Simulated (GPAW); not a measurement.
# Calculated records

```json
{"subject": "NaCl: optical spectrum from first principles", "lattice_ang": [[2.86, 0.0, 0.0], [0.0, 2.86, 0.0], [0.0, 0.0, 2.86]], "atoms": [["Cl", 0.5, 0.5, 0.5], ["Na", 0.0, 0.0, 0.0]], "method": "DFT, RPBE, plane-wave PAW (GPAW data sets), scalar-relativistic, RPA, optical limit (and 2 further levels or steps)", "program": "GPAW 26.7.0", "settings_of_one_run": "response mesh 12×12×12, line width 0.1 eV, local field cutoff 80 eV, cutoff 400 eV, RPA kernel", "cost": "3 runs, 17 s in all on 1 thread of Intel Xeon Platinum 8488C (Sapphire Rapids), shared host (the runs of this entry)", "notes": "Excitons and phonon-assisted transitions are missing; RPBE gaps are as a rule too small, which pulls the onset down and ε∞ up. Distinct maxima of Im ε, read by a parabola through the highest points, lie at 10.26 eV (7.0), 11.15 eV (6.9), 13.86 eV (6.1) and 19.60 eV (6.8).", "results": {"electronic_dielectric_constant_eps_infinity_mean_over_x_y_and_z_by_symmetry_where_fewer_were_run_rpa": "3.05", "main_peak_of_im_epsilon_first_axis": "10.3 eV"}}
```

[Machine, clock and banner lines and Python warnings are left out of the logs.]

[Logs are printed without paths, hosts, clocks, repeated set-up lines and the standing remarks that a program may print on its own settings, such as how far it seeks lower states.]

[Hosts, paths, dates, database ids (printed as entryN), source tags and the programs' standing remarks are cut or masked in the printed files.]
